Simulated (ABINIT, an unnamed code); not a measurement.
**BAs (F-43m): elastic constants by linear response**

Wanted: the second derivatives of the energy of BAs (F-43m) by strain, field and displacement.

Program: ABINIT 10.8.3. Level of theory: DFT LDA, scalar-relativistic, plane waves, PseudoDojo norm-conserving pseudopotentials. Results are calculated unless marked as measured.

## 1. The structure

It takes space group F-43m (No. 216, cubic). The conventional cell has a = 4.777 Å, b = 4.777 Å, c = 4.777 Å, α = 90.00°, β = 90.00°, γ = 90.00°. B has 4 As at 2.07 Å nearest. Nearest to As lie 4 B at 2.07 Å. Farther neighbours are not listed.

## 2. A first look

A first run with smearing and empty bands tells whether the crystal has a gap, which decides between fixed occupations and smearing later on.

probe.abi

```
# ground state
tolvrs 1.0d-08
prtden 1
prtwf 1

# basis, mesh and filling
ecut 42.0
ecutsm 3.0
ngkpt 6 6 6
nshiftk 1
shiftk 0.0 0.0 0.0
istwfk *1
occopt 7
tsmear 0.005
nband 15
nstep 100
diemac 9.0
prtebands 0
prtgsr 0
useylm 1

# cell and atoms
acell 6.383209678 6.383209678 6.383209678
rprim 
    0.0 0.7071067812 0.7071067812
    0.7071067812 0.0 0.7071067812
    0.7071067812 0.7071067812 0.0
ntypat 2
znucl 5 33
natom 2
typat 1 2
xred 
    0.0 0.0 0.0
    0.25 0.25 0.25
pp_dirpath "./pseudo"
pseudos "B.upf, As.upf"
```

Started as:

```
$ OMP_NUM_THREADS=1 mpirun -n 8 abinit probe.abi > probe.log
```

Numbers of over 12 decimals in the logs are rounded to 6 here.

probe.abo, the main output file:

```text
[banners, grids, parts of the stress and lines that vanish by symmetry left out]
- input  file    -> probe.abi
- output file    -> probe.abo
- root for input  files -> probei
[...]
Symmetries : space group F-4 3 m (#216); Bravais cF (face-center cubic)
[...]
mpw =        2421          nfft =       64000          nkpt =          16
[...]
== DATASET  1 ==================================================================
[...]
cutoff_energies: {ecut:  42.0, pawecutdg:  -1.0, }
[...]
ETOT  1  -108.59118715271    -1.086E+02 9.341E-01 2.162E+02
 ETOT  2  -108.92231752517    -3.311E-01 7.820E-03 9.151E+01
 ETOT  3  -108.93432501698    -1.201E-02 2.534E-03 1.701E-01
 ETOT  4  -108.93434272847    -1.771E-05 1.370E-03 4.819E-03
 ETOT  5  -108.93434335799    -6.295E-07 1.011E-03 6.868E-05
 ETOT  6  -108.93434336587    -7.881E-09 1.039E-03 6.150E-06
 ETOT  7  -108.93434336645    -5.708E-10 6.818E-04 1.989E-07
 ETOT  8  -108.93434336646    -1.941E-11 1.049E-03 7.047E-10
 At SCF step    8       vres2   =  7.05E-10 < tolvrs=  1.00E-08 =>converged.
[...]
sigma(1 1)=  1.32344931E-04  sigma(3 2)=  0.00000000E+00
  sigma(2 2)=  1.32344931E-04  sigma(3 1)=  0.00000000E+00
  sigma(3 3)=  1.32344931E-04  sigma(2 1)=  0.00000000E+00
[...]
convergence: {deltae: -1.941E-11, res2:  7.047E-10, residm:  1.049E-03, diffor: null, }
etotal    :  -1.08934343E+02
[...]
sigma(1 1)=  1.32344931E-04  sigma(3 2)=  0.00000000E+00
  sigma(2 2)=  1.32344931E-04  sigma(3 1)=  0.00000000E+00
  sigma(3 3)=  1.32344931E-04  sigma(2 1)=  0.00000000E+00
[...]
- sigma(1 1)=  3.89372229E+00  sigma(3 2)=  0.00000000E+00
- sigma(2 2)=  3.89372229E+00  sigma(3 1)=  0.00000000E+00
- sigma(3 3)=  3.89372229E+00  sigma(2 1)=  0.00000000E+00
[...]
fcart     -0.0000000000E+00 -0.0000000000E+00 -0.0000000000E+00
           strten      1.3234493058E-04  1.3234493058E-04  1.3234493058E-04
================================================================================

[key lines of the parts left out:]
pressure_GPa:  -3.8937E+00
```

The job ended after 5.1 s (8 MPI ranks of Intel Xeon 6975P-C (Granite Rapids), shared host; 39 s of CPU time).

Numbers from this step:

| Quantity | Value |
| --- | --- |
| volume per atom | 13.63 Å³ |
| pressure | -3.894 GPa |
| gap on the k-mesh | 1.239 eV |

A gap of 1.2 eV opens on this mesh, so the crystal is taken as an insulator.

## 3. Relaxing the cell and atoms

The harmonic expansion needs vanishing forces, and a free crystal bears no stress, so cell and atoms are brought to rest. Stress is more sensitive to the basis than forces are: the last 3 Ha under the cutoff are smoothed with ecutsm.

relax.abi

```
# relaxation
ionmov 2
optcell 2
dilatmx 1.08
ntime 40
tolmxf 1.0d-05
tolvrs 1.0d-14
prtwf 0
prtden 0
chksymtnons 0

# basis, mesh and filling
ecut 42.0
ecutsm 3.0
ngkpt 10 10 10
nshiftk 1
shiftk 0.0 0.0 0.0
istwfk *1
occopt 1
nband 9
nstep 100
diemac 9.0
prtebands 0
prtgsr 0
useylm 1

# cell and atoms
acell 6.383209678 6.383209678 6.383209678
rprim 
    0.0 0.7071067812 0.7071067812
    0.7071067812 0.0 0.7071067812
    0.7071067812 0.7071067812 0.0
ntypat 2
znucl 5 33
natom 2
typat 1 2
xred 
    0.0 0.0 0.0
    0.25 0.25 0.25
pp_dirpath "./pseudo"
pseudos "B.upf, As.upf"
```

Started as:

```
$ OMP_NUM_THREADS=1 mpirun -n 8 abinit relax.abi > relax.log
```

relax.abo, the main output file:

```text
[banners, grids, parts of the stress and lines that vanish by symmetry left out]
- input  file    -> relax.abi
- output file    -> relax.abo
- root for input  files -> relaxi
[...]
Symmetries : space group F-4 3 m (#216); Bravais cF (face-center cubic)
[...]
mpw =        3032          nfft =       91125          nkpt =          47
[...]
== DATASET  1 ==================================================================
[...]
cutoff_energies: {ecut:  42.0, pawecutdg:  -1.0, }
[...]
ETOT  1  -105.93238927272    -1.059E+02 2.102E+00 1.879E+03
 ETOT  2  -108.66062520358    -2.728E+00 6.369E-02 3.111E+03
 ETOT  3  -108.90153672683    -2.409E-01 5.819E-03 3.808E+02
 ETOT  4  -108.87090704166     3.063E-02 1.211E-04 7.357E+02
 ETOT  5  -108.92928844649    -5.838E-02 2.995E-03 6.395E+01
[...]
At SCF step   16       vres2   =  9.60E-15 < tolvrs=  1.00E-14 =>converged.
[...]
sigma(1 1)=  1.33407712E-04  sigma(3 2)=  0.00000000E+00
  sigma(2 2)=  1.33407712E-04  sigma(3 1)=  0.00000000E+00
  sigma(3 3)=  1.33407712E-04  sigma(2 1)=  0.00000000E+00
[...]
convergence: {deltae: -1.450E-12, res2:  9.596E-15, residm:  1.480E-17, diffor: null, }
etotal    :  -1.08935035E+02
[...]
ETOT  1  -108.93213386009    -1.089E+02 2.538E-02 4.455E+01
[...]
At SCF step   12       vres2   =  7.44E-16 < tolvrs=  1.00E-14 =>converged.
[...]
sigma(1 1)=  7.86892950E-05  sigma(3 2)=  0.00000000E+00
  sigma(2 2)=  7.86892950E-05  sigma(3 1)=  0.00000000E+00
  sigma(3 3)=  7.86892950E-05  sigma(2 1)=  0.00000000E+00
[...]
convergence: {deltae:  1.194E-12, res2:  7.439E-16, residm:  1.175E-17, diffor: null, }
etotal    :  -1.08935268E+02
[...]
ETOT  1  -108.92938251645    -1.089E+02 1.515E-03 8.636E+01
[...]
At SCF step   12       vres2   =  7.99E-16 < tolvrs=  1.00E-14 =>converged.
[...]
sigma(1 1)= -2.86409105E-06  sigma(3 2)=  0.00000000E+00
  sigma(2 2)= -2.86409105E-06  sigma(3 1)=  0.00000000E+00
  sigma(3 3)= -2.86409105E-06  sigma(2 1)=  0.00000000E+00
[...]
convergence: {deltae:  1.023E-12, res2:  7.994E-16, residm:  5.791E-17, diffor: null, }
etotal    :  -1.08935386E+02
[...]
ETOT  1  -108.93537850588    -1.089E+02 4.147E-09 1.040E-01
[...]
ETOT  8  -108.93538567921     3.752E-12 2.030E-14 1.803E-12
 ETOT  9  -108.93538567922    -5.556E-12 1.009E-15 2.253E-15
 At SCF step    9       vres2   =  2.25E-15 < tolvrs=  1.00E-14 =>converged.
[...]
sigma(1 1)=  5.70343573E-08  sigma(3 2)=  0.00000000E+00
  sigma(2 2)=  5.70343573E-08  sigma(3 1)=  0.00000000E+00
  sigma(3 3)=  5.70343573E-08  sigma(2 1)=  0.00000000E+00
[...]
convergence: {deltae: -5.556E-12, res2:  2.253E-15, residm:  1.009E-15, diffor: null, }
etotal    :  -1.08935386E+02
[...]
At Broyd/MD step   4, gradients are converged :
[...]
sigma(1 1)=  5.70343573E-08  sigma(3 2)=  0.00000000E+00
  sigma(2 2)=  5.70343573E-08  sigma(3 1)=  0.00000000E+00
  sigma(3 3)=  5.70343573E-08  sigma(2 1)=  0.00000000E+00
[...]
- sigma(1 1)=  1.67800873E-03  sigma(3 2)=  0.00000000E+00
- sigma(2 2)=  1.67800873E-03  sigma(3 1)=  0.00000000E+00
- sigma(3 3)=  1.67800873E-03  sigma(2 1)=  0.00000000E+00
[...]
fcart     -0.0000000000E+00 -0.0000000000E+00 -0.0000000000E+00
           strten      5.7034357324E-08  5.7034357313E-08  5.7034357310E-08
================================================================================

[key lines of the parts left out:]
pressure_GPa:  -1.6780E-03
Total energy (etotal) [Ha]= -1.08935385679217E+02
```

It took 43 s on 8 MPI ranks.

Relaxation path:

| step | energy less that of the first step (eV) | largest force (eV/Å) | volume (Å³) |
| --- | --- | --- | --- |
| 1 | 0.0000 | 0.0000 | 27.25 |
| 2 | -0.0064 | 0.0000 | 26.93 |
| 3 | -0.0096 | 0.0000 | 26.48 |
| 4 | -0.0096 | 0.0000 | 26.49 |

```csv
"conventional cell, symmetrised",before,after,change
a (Å),4.777,4.732,-0.9 %
b (Å),4.777,4.732,-0.9 %
c (Å),4.777,4.732,-0.9 %
volume (Å³/atom),13.63,13.25,-2.8 %
```

The relaxed structure:

```cif
data_structure
_symmetry_space_group_name_H-M 'P 1'
_symmetry_Int_Tables_number 1
_cell_length_a 3.3461
_cell_length_b 3.3461
_cell_length_c 3.3461
_cell_angle_alpha 60.000
_cell_angle_beta 60.000
_cell_angle_gamma 60.000
_cell_volume 26.49
loop_
_atom_site_label
_atom_site_type_symbol
_atom_site_fract_x
_atom_site_fract_y
_atom_site_fract_z
_atom_site_occupancy
B1 B 0.00000 0.00000 0.00000 1
As2 As 0.25000 0.25000 0.25000 1
```

Read from the output:

```
volume per atom : 13.25 Å³
pressure        : -0.001678 GPa
```

The volume changes by -2.8 % in this run and stands -2.8 % from the first cell.

## 4. Self-consistent run for the response

First-order wavefunctions inherit every error of the ground state, hence the very tight tolvrs. The mesh is shifted off Γ, since shifted meshes converge sums over the zone faster. ecutsm smooths the kinetic energy at the cutoff, which the strain response needs since the basis changes with the cell.

gs.abi

```
# ground state
tolvrs 1.0d-16
prtden 1
prtwf 1

# basis, mesh and filling
ecut 42.0
ecutsm 3.0
ngkpt 8 8 8
nshiftk 4
shiftk 
    0.5 0.5 0.5
    0.5 0.0 0.0
    0.0 0.5 0.0
    0.0 0.0 0.5
istwfk *1
occopt 1
nband 9
nstep 100
diemac 9.0
prtebands 0
prtgsr 0
useylm 1

# cell and atoms
acell 6.323209969 6.323209969 6.323209969
rprim 
    0.0 0.7071067812 0.7071067812
    0.7071067812 0.0 0.7071067812
    0.7071067812 0.7071067812 0.0
ntypat 2
znucl 5 33
natom 2
typat 1 2
xred 
    0.0 0.0 0.0
    0.25 0.25 0.25
pp_dirpath "./pseudo"
pseudos "B.upf, As.upf"
```

Started as:

```
$ OMP_NUM_THREADS=1 mpirun -n 8 abinit gs.abi > gs.log
```

gs.abo, the main output file:

```text
[banners, grids, parts of the stress and lines that vanish by symmetry left out]
- input  file    -> gs.abi
- output file    -> gs.abo
- root for input  files -> gsi
[...]
Symmetries : space group F-4 3 m (#216); Bravais cF (face-center cubic)
[...]
mpw =        2340          nfft =       64000          nkpt =          60
[...]
== DATASET  1 ==================================================================
[...]
cutoff_energies: {ecut:  42.0, pawecutdg:  -1.0, }
[...]
ETOT  1  -106.11476547731    -1.061E+02 1.838E+00 1.272E+03
 ETOT  2  -108.68382831970    -2.569E+00 1.205E-01 2.028E+03
 ETOT  3  -108.90455200218    -2.207E-01 4.627E-03 2.451E+02
 ETOT  4  -108.88784986205     1.670E-02 6.005E-05 3.809E+02
 ETOT  5  -108.93198577390    -4.414E-02 1.601E-03 2.643E+01
[...]
ETOT 15  -108.93540017890     2.842E-12 1.985E-17 2.567E-15
 ETOT 16  -108.93540017891    -5.059E-12 7.169E-19 3.137E-17
 At SCF step   16       vres2   =  3.14E-17 < tolvrs=  1.00E-16 =>converged.
[...]
sigma(1 1)=  2.30292195E-08  sigma(3 2)=  0.00000000E+00
  sigma(2 2)=  2.30292195E-08  sigma(3 1)=  0.00000000E+00
  sigma(3 3)=  2.30292195E-08  sigma(2 1)=  0.00000000E+00
[...]
convergence: {deltae: -5.059E-12, res2:  3.137E-17, residm:  7.169E-19, diffor: null, }
etotal    :  -1.08935400E+02
[...]
sigma(1 1)=  2.30292195E-08  sigma(3 2)=  0.00000000E+00
  sigma(2 2)=  2.30292195E-08  sigma(3 1)=  0.00000000E+00
  sigma(3 3)=  2.30292195E-08  sigma(2 1)=  0.00000000E+00
[...]
- sigma(1 1)=  6.77543030E-04  sigma(3 2)=  0.00000000E+00
- sigma(2 2)=  6.77543031E-04  sigma(3 1)=  0.00000000E+00
- sigma(3 3)=  6.77543031E-04  sigma(2 1)=  0.00000000E+00
[...]
fcart     -0.0000000000E+00 -0.0000000000E+00 -0.0000000000E+00
           strten      2.3029219524E-08  2.3029219528E-08  2.3029219528E-08
================================================================================

[key lines of the parts left out:]
pressure_GPa:  -6.7754E-04
```

The job ended after 13 s (8 MPI ranks; 1.7 min of CPU time).

This step gave:

```yaml
pressure: -6.78e-4 GPa
```

The cell stands at -6.8e-4 GPa, close enough for phonons.

## 5. The gap at rest

Empty bands on the ground state's density check that the gap assumed so far is there in this cell.

gap.abi

```
# empty bands on the ground state's density
iscf -2
getden_filepath "gso_DEN"
tolwfr 1.0d-12
nbdbuf 2
prtwf 0

# basis, mesh and filling
ecut 42.0
ecutsm 3.0
ngkpt 12 12 12
nshiftk 1
shiftk 0.0 0.0 0.0
istwfk *1
occopt 1
nband 13
nstep 100
diemac 9.0
prtebands 0
prtgsr 0
useylm 1

# cell and atoms
acell 6.323209969 6.323209969 6.323209969
rprim 
    0.0 0.7071067812 0.7071067812
    0.7071067812 0.0 0.7071067812
    0.7071067812 0.7071067812 0.0
ntypat 2
znucl 5 33
natom 2
typat 1 2
xred 
    0.0 0.0 0.0
    0.25 0.25 0.25
pp_dirpath "./pseudo"
pseudos "B.upf, As.upf"
```

Started as:

```
$ OMP_NUM_THREADS=1 mpirun -n 8 abinit gap.abi > gap.log
```

gap.abo, the main output file:

```text
[banners, grids, parts of the stress and lines that vanish by symmetry left out]
- input  file    -> gap.abi
- output file    -> gap.abo
- root for input  files -> gapi
[...]
Symmetries : space group F-4 3 m (#216); Bravais cF (face-center cubic)
[...]
mpw =        2357          nfft =       64000          nkpt =          72
[...]
== DATASET  1 ==================================================================
[...]
cutoff_energies: {ecut:  42.0, pawecutdg:  -1.0, }
[...]
-outvars: echo values of variables after computation
            acell      6.3232099690E+00  6.3232099690E+00  6.3232099690E+00 Bohr
================================================================================
```

It took 8.8 s on 8 MPI ranks.

This step gave:

```yaml
gap_on_the_k_mesh: 1.122 eV
```

In this cell the gap on the mesh is 1.1 eV, indirect (smallest direct 3.3 eV), so fixed occupations hold.

(Part 1 of 4 ends here.)

[Host names and launcher messages were left out of these logs when they were recorded.]

[Logs are printed without paths, hosts, clocks, repeated set-up lines and the standing remarks that a program may print on its own settings, such as how far it seeks lower states.]

[Hosts, paths, dates, database ids (printed as entryN), source tags and the programs' standing remarks are cut or masked in the printed files.]
